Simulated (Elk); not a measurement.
# Does Li2MnO2 carry moments in Elk?

Wanted: the moments of Li2MnO2 and the energy gained by spin polarisation.

Calculated with Elk 11.2.3 (patched build); PBE; all-electron APW+lo, Dirac cores, scalar-relativistic bands.

### Step 1. The starting structure

The structure is trigonal, space group P-3m1 (No. 164). The conventional cell has a = 3.195 Å, b = 3.195 Å, c = 5.303 Å, α = 90.00°, β = 90.00°, γ = 120.00°. Nearest to Li lie 4 O at 1.91 to 1.99 Å. Nearest to Mn lie 6 O at 2.27 Å. O has 4 Li at 1.91 to 1.99 Å and 3 Mn at 2.27 Å nearest. Farther neighbours and most contacts between anions are not listed.

Coordinates:

```cif
data_structure
_symmetry_space_group_name_H-M 'P-3m1'
_symmetry_Int_Tables_number 164
_cell_length_a 3.1950
_cell_length_b 3.1950
_cell_length_c 5.3030
_cell_angle_alpha 90.000
_cell_angle_beta 90.000
_cell_angle_gamma 120.000
_cell_volume 46.88
loop_
_atom_site_label
_atom_site_type_symbol
_atom_site_symmetry_multiplicity
_atom_site_Wyckoff_symbol
_atom_site_fract_x
_atom_site_fract_y
_atom_site_fract_z
_atom_site_occupancy
Li1 Li 2 d 0.66667 0.33333 0.39100 1
Mn1 Mn 1 a 0.00000 0.00000 0.00000 1
O1 O 2 d 0.33333 0.66667 0.24900 1
```

### Step 2. Start 1: ferro +

Parallel moments need no larger cell; this start tests for a ferromagnetic state only.

Moments are seeded by fields in the spheres (the last three columns under atoms), set against the wanted direction and reduced each loop.

Input file elk.in:

```
tasks
  0

xctype
  20

rgkmax
  7.0

nempty
  12

swidth
  0.002

reducebf
  0.6

epsengy
  1e-05

maxscl
  100

lmaxi
  2

spinpol
  .true.

sppath
  './'

avec
  6.03767496818 0.00000000000 0.00000000000
  -3.01883748409 5.22877990225 0.00000000000
  0.00000000000 0.00000000000 10.02121763889

atoms
  3
  'Li.in'
  2
  0.6666666667 0.3333333333 0.3910000000   0.000000 0.000000 0.000000
  0.3333333333 0.6666666667 0.6090000000   0.000000 0.000000 0.000000
  'Mn.in'
  1
  0.0000000000 0.0000000000 0.0000000000   0.000000 0.000000 -0.675000
  'O.in'
  2
  0.3333333333 0.6666666667 0.2490000000   0.000000 0.000000 0.000000
  0.6666666667 0.3333333333 0.7510000000   0.000000 0.000000 0.000000

ngridk
  8 8 4
```

Run with:

```
$ OMP_NUM_THREADS=2 elk
```

Numbers of over 12 decimals in the logs are rounded to 6 here.

The program printed:

```text
┌─────────────────────────┐
│ Elk code version 11.2.3 │
└─────────────────────────┘

All units are atomic (Hartree, Bohr, etc.)

┌─────────────────────────────────────────────────┐
│ Ground-state run starting from atomic densities │
└─────────────────────────────────────────────────┘

Lattice vectors :
   6.037674968       0.000000000       0.000000000
  -3.018837484       5.228779902       0.000000000
   0.000000000       0.000000000       10.02121764

Reciprocal lattice vectors :
   1.040663060      0.6008270978      -0.000000000
   0.000000000       1.201654196       0.000000000
   0.000000000      -0.000000000      0.6269882098

Unit cell volume      :    316.3665692
Brillouin zone volume :   0.7840594980

Muffin-tin inner radius fraction :   0.1000000000E-01

Nuclei treated as point charges

Species : 1 (Li)
 parameters loaded from : Li.in
 name : lithium
 nuclear charge    :   -3.000000000
 electronic charge :    3.000000000
 atomic mass :    12652.66898
 muffin-tin radius :    1.778819175
 number of radial points in muffin-tin :    593
 inner part over the whole radius :   0.9844428210E-02
 number on inner part of muffin-tin    :    401
 approximate nuclear radius :   0.4000070961E-04
 number of mesh points to nuclear radius :    148
 atomic positions (lattice), magnetic fields (Cartesian) :
  1 :  -0.33333333  0.33333333  0.39100000    0.00000000  0.00000000  0.00000000
  2 :   0.33333333 -0.33333333 -0.39100000    0.00000000  0.00000000  0.00000000

Species : 2 (Mn)
 parameters loaded from : Mn.in
 name : manganese
 nuclear charge    :   -25.00000000
 electronic charge :    25.00000000
 atomic mass :    100145.9370
 muffin-tin radius :    2.400000000
 number of radial points in muffin-tin :    993
 inner part over the whole radius :   0.9953723401E-02
 number on inner part of muffin-tin    :    700
 approximate nuclear radius :   0.7074591925E-04
 number of mesh points to nuclear radius :    330
 atomic positions (lattice), magnetic fields (Cartesian) :
  1 :   0.00000000  0.00000000  0.00000000    0.00000000  0.00000000 -0.67500000

Species : 3 (O)
 parameters loaded from : O.in
 name : oxygen
 nuclear charge    :   -8.000000000
 electronic charge :    8.000000000
 atomic mass :    29165.12205
 muffin-tin radius :    1.778819175
 number of radial points in muffin-tin :    593
 inner part over the whole radius :   0.9995347948E-02
 number on inner part of muffin-tin    :    408
 approximate nuclear radius :   0.5115538663E-04
 number of mesh points to nuclear radius :    173
 atomic positions (lattice), magnetic fields (Cartesian) :
  1 :   0.33333333 -0.33333333  0.24900000    0.00000000  0.00000000  0.00000000
  2 :  -0.33333333  0.33333333 -0.24900000    0.00000000  0.00000000  0.00000000

Total number of atoms per unit cell :    5
Total muffin-tin volume :    152.2128527
 ratio of muffin-tin to unit cell volume :   0.4811281201

Spin treatment :
 spin-polarised
 global magnetic field (Cartesian) :    0.000000000       0.000000000       0.000000000
 collinear magnetisation in z-direction

Number of Bravais lattice symmetries :   24
Number of crystal symmetries         :   12
Crystal has inversion symmetry
Real symmetric eigensolver will be used

k-point grid :      8     8     4
k-point offset :    0.000000000       0.000000000       0.000000000
k-point set is reduced with full crystal symmetry group
Total number of k-points :       35

Muffin-tin radius times maximum |G+k| :    7.000000000
 using average radius
Maximum |G+k| for APW functions       :    3.678295556
Maximum (1/2)|G+k|²                   :    6.764929099
Maximum |G| for potential and density :    12.00000000
Constant for pseudocharge density :    7
 order of it for each species :   14  14  14
 order of it for pair densities of each species (exact exchange by exxq0 0: 14) :    8  14   8
Radial integration step length :    1

G-vector grid sizes :     24    24    40
Number of G-vectors :     9207

Maximum angular momentum used for
 APW functions            :    8
 outer part of muffin-tin :    6
 inner part of muffin-tin :    2

Total nuclear charge    :   -47.00000000
Total core charge       :    14.00000000
Total valence charge    :    33.00000000
Total excess charge     :    0.000000000
Total electronic charge :    47.00000000

Effective Wigner radius, rₛ :    1.171299719

Number of empty states         :     60
Total number of valence states :    154
Total number of core states    :     14

Third-order local-orbitals added for an l without core states : T
Total number of local-orbitals :     57

Exchange-correlation functional :     20     0     0
 Perdew-Burke-Ernzerhof, Phys. Rev. Lett. 77, 3865 (1996)
 gradient requirement :    1
 generalised gradient approximation (GGA)

Smearing type :    3
 Fermi-Dirac
Smearing width :   0.2000000000E-02
Effective electronic temperature (K) :    631.5500496

Mixing type :    3
 Broyden mixing, J. Phys. A: Math. Gen. 17, L317 (1984)

Kohn-Sham potential initialised from atomic data

┌──────────────────────────────┐
│ Self-consistent loop started │
└──────────────────────────────┘

┌─────────────────┐
│ Loop number : 1 │
└─────────────────┘

Energies :
 Fermi                       :     0.133736
 sum of occupied eigenvalues :     -761.76981175259
 electron kinetic            :      1340.5956239248
 core electron kinetic       :      1170.7758359072
 Coulomb                     :     -2591.3281800535
 Coulomb potential           :     -2002.8897720606
 nuclear-nuclear             :     -203.77563658919
 electron-nuclear            :     -2778.7602437736
 Hartree                     :      391.20770030936
 Madelung                    :     -1589.8832940232
 xc potential                :     -99.261604783099
 xc effective B-field        :    -0.372520
 external B-field            :      0.000000
 exchange                    :     -72.007201158492
 correlation                 :     -1.805533
 electron entropic           :    -0.61715953639318E-03
 total energy                :     -1324.5459073090
 (external B-field energy excluded from total)

Density of states at Fermi energy :    39.25743563
 (states/Hartree/unit cell)

Estimated indirect band gap :   0.2450956471E-02
 from k-point 15 to k-point 4
Estimated direct band gap   :   0.6694634079E-02
 at k-point 14

Charges :
 core                        :    14.00000000
 valence                     :    33.00000000
 interstitial                :    3.214652099
 muffin-tins (core leakage)
  species : 1 (Li)
   atom 1                    :    2.227049658     (   0.000000000    )
   atom 2                    :    2.227049658     (   0.000000000    )
  species : 2 (Mn)
[...]
atom 2                    :   0.1087446038E-01
  species : 2 (Mn)
   atom 1                    :    4.398659593
  species : 3 (O)
   atom 1                    :   0.8875304216E-01
   atom 2                    :   0.8875304216E-01
 total in muffin-tins        :    4.597914598
 total moment                :    4.889938686

┌─────────────────┐
│ Loop number : 2 │
└─────────────────┘

Energies :
 Fermi                       :     0.132926
 sum of occupied eigenvalues :     -761.73163114375
 electron kinetic            :      1337.9916980550
 core electron kinetic       :      1169.5431414267
 Coulomb                     :     -2591.3374620839
 Coulomb potential           :     -2002.7782928023
 nuclear-nuclear             :     -203.77563658919
 electron-nuclear            :     -2778.8886069556
 Hartree                     :      391.32678146086
 Madelung                    :     -1589.9483156828
 xc potential                :     -96.721983561962
 xc effective B-field        :    -0.374798
 external B-field            :      0.000000
 exchange                    :     -72.002038967088
 correlation                 :     -1.805664
 electron entropic           :    -0.55870894388913E-03
 total energy                :     -1327.1540253473
 (external B-field energy excluded from total)

Density of states at Fermi energy :    34.92254213
 (states/Hartree/unit cell)

Estimated indirect band gap :   0.2508338901E-02
 from k-point 15 to k-point 4
Estimated direct band gap   :   0.7507155078E-02
 at k-point 14

Charges :
 core                        :    14.00000000
 valence                     :    33.00000000
 interstitial                :    3.222777147
 muffin-tins (core leakage)
  species : 1 (Li)
   atom 1                    :    2.227901737     (   0.000000000    )
   atom 2                    :    2.227901737     (   0.000000000    )
  species : 2 (Mn)
   atom 1                    :    23.14642217     ( -0.2246773256E-06)
  species : 3 (O)
   atom 1                    :    8.087498604     ( -0.2690824630E-06)
   atom 2                    :    8.087498604     ( -0.2690824630E-06)
 total in muffin-tins        :    43.77722285
 total calculated charge     :    46.99881254
 total charge                :    47.00000000
 error                       :   0.1187458250E-02

Moments :
 interstitial                :   0.2896892613
 muffin-tins
  species : 1 (Li)
   atom 1                    :   0.1077415089E-01
   atom 2                    :   0.1077415089E-01
  species : 2 (Mn)
   atom 1                    :    4.412127087
  species : 3 (O)
   atom 1                    :   0.8994508081E-01
   atom 2                    :   0.8994508081E-01
 total in muffin-tins        :    4.613565550
 total moment                :    4.903254812

RMS change in Kohn-Sham potential (target) :    7.389346260     (  0.1000000000E-05)
Absolute change in total energy (target)   :    2.608118038     (  0.1000000000E-04)

[... loops 3 to 18 left out ...]

┌──────────────────┐
│ Loop number : 19 │
└──────────────────┘

Energies :
 Fermi                       :     0.201277
 sum of occupied eigenvalues :     -756.63970342945
 electron kinetic            :      1338.4747257981
 core electron kinetic       :      1170.7310671819
 Coulomb                     :     -2589.4339859355
 Coulomb potential           :     -2000.1162818155
 nuclear-nuclear             :     -203.77563658919
 electron-nuclear            :     -2777.6706483547
 Hartree                     :      392.01229900839
 Madelung                    :     -1589.3758450278
 xc potential                :     -94.612385031953
 xc effective B-field        :    -0.385761
 external B-field            :      0.000000
 exchange                    :     -71.583338709461
 correlation                 :     -1.815323
 electron entropic           :    -0.40414430386369E-07
 total energy                :     -1324.3579215890
 (external B-field energy excluded from total)

Density of states at Fermi energy :   0.7381635188E-03
 (states/Hartree/unit cell)

Estimated indirect band gap :   0.4470829688E-01
 from k-point 5 to k-point 5
Estimated direct band gap   :   0.4470829688E-01
 at k-point 5

Charges :
 core                        :    14.00000000
 valence                     :    33.00000000
 interstitial                :    3.627020402
 muffin-tins (core leakage)
  species : 1 (Li)
   atom 1                    :    2.262288726     (   0.000000000    )
   atom 2                    :    2.262288726     (   0.000000000    )
  species : 2 (Mn)
   atom 1                    :    23.55121884     ( -0.2246773256E-06)
  species : 3 (O)
   atom 1                    :    7.648591653     ( -0.2686322471E-06)
   atom 2                    :    7.648591653     ( -0.2686322471E-06)
 total in muffin-tins        :    43.37297960
 total calculated charge     :    46.99896867
 total charge                :    47.00000000
 error                       :   0.1031325927E-02

Moments :
 interstitial                :   0.2169707570
 muffin-tins
  species : 1 (Li)
   atom 1                    :   0.7822428360E-02
   atom 2                    :   0.7822428360E-02
  species : 2 (Mn)
   atom 1                    :    4.495764505
  species : 3 (O)
   atom 1                    :   0.1357621820
   atom 2                    :   0.1357621820
 total in muffin-tins        :    4.782933726
 total moment                :    4.999904483

RMS change in Kohn-Sham potential (target) :   0.9795457080E-06 (  0.1000000000E-05)
Absolute change in total energy (target)   :   0.2857228310E-05 (  0.1000000000E-04)

Convergence targets achieved

┌──────────────────┐
│ Loop number : 20 │
└──────────────────┘

Energies :
 Fermi                       :     0.201277
 sum of occupied eigenvalues :     -756.63970079447
 electron kinetic            :      1338.4747262477
 core electron kinetic       :      1170.7310686535
 Coulomb                     :     -2589.4339838328
 Coulomb potential           :     -2000.1162835593
 nuclear-nuclear             :     -203.77563658919
 electron-nuclear            :     -2777.6706423996
 Hartree                     :      392.01229515598
 Madelung                    :     -1589.3758420531
 xc potential                :     -94.612381649177
 xc effective B-field        :    -0.385761
 external B-field            :      0.000000
 exchange                    :     -71.583338584908
 correlation                 :     -1.815323
 electron entropic           :    -0.40415466986317E-07
 total energy                :     -1324.3579189120
 (external B-field energy excluded from total)

Density of states at Fermi energy :   0.7381839066E-03
 (states/Hartree/unit cell)

Estimated indirect band gap :   0.4470818874E-01
 from k-point 5 to k-point 5
Estimated direct band gap   :   0.4470818874E-01
 at k-point 5

Charges :
 core                        :    14.00000000
 valence                     :    33.00000000
 interstitial                :    3.627020306
 muffin-tins (core leakage)
  species : 1 (Li)
   atom 1                    :    2.262288715     (   0.000000000    )
   atom 2                    :    2.262288715     (   0.000000000    )
  species : 2 (Mn)
   atom 1                    :    23.55121864     ( -0.2246771178E-06)
  species : 3 (O)
   atom 1                    :    7.648591814     ( -0.2686320975E-06)
   atom 2                    :    7.648591814     ( -0.2686320975E-06)
 total in muffin-tins        :    43.37297969
 total calculated charge     :    46.99896867
 total charge                :    47.00000000
 error                       :   0.1031326016E-02

Moments :
 interstitial                :   0.2169706078
 muffin-tins
  species : 1 (Li)
   atom 1                    :   0.7822438374E-02
   atom 2                    :   0.7822438374E-02
  species : 2 (Mn)
   atom 1                    :    4.495764030
  species : 3 (O)
   atom 1                    :   0.1357624841
   atom 2                    :   0.1357624841
 total in muffin-tins        :    4.782933875
 total moment                :    4.999904483

┌──────────────────────────────┐
│ Self-consistent loop stopped │
└──────────────────────────────┘

Wrote STATE.OUT
```

Elapsed: 3.3 min, on 2 threads of Arm Neoverse V2, shared host; peak memory 0.18 GiB; 6.5 min of CPU time.

Spin moment in the muffin-tin sphere by atom:

```csv
atom,spin moment in the muffin-tin sphere (μB)
Li1,0.01
Li2,0.01
Mn3,4.50
O4,0.14
O5,0.14
```

Numbers from this step:

```
density of states at the Fermi level : 2.71e-5 states/eV/cell
moment between the spheres           : 0.2170 μB
magnetization                        : 5.000 μB
final state                          : ferromagnetic
```

After 20 cycles the largest moment stands at 4.50 μB.

(Part 1 of 2 ends here.)

[Logs and program files are shortened in this print: banners, set-up blocks, solver, clock and traceback lines can be left out without a mark of their own.]

[Logs are printed without paths, hosts, clocks, repeated set-up lines and the standing remarks that a program may print on its own settings, such as how far it seeks lower states.]

[Hosts, paths, dates, database ids (printed as entryN), source tags and the programs' standing remarks are cut or masked in the printed files.]

[Where a cell is said to come from a database of computed structures, the database is the Materials Project.]
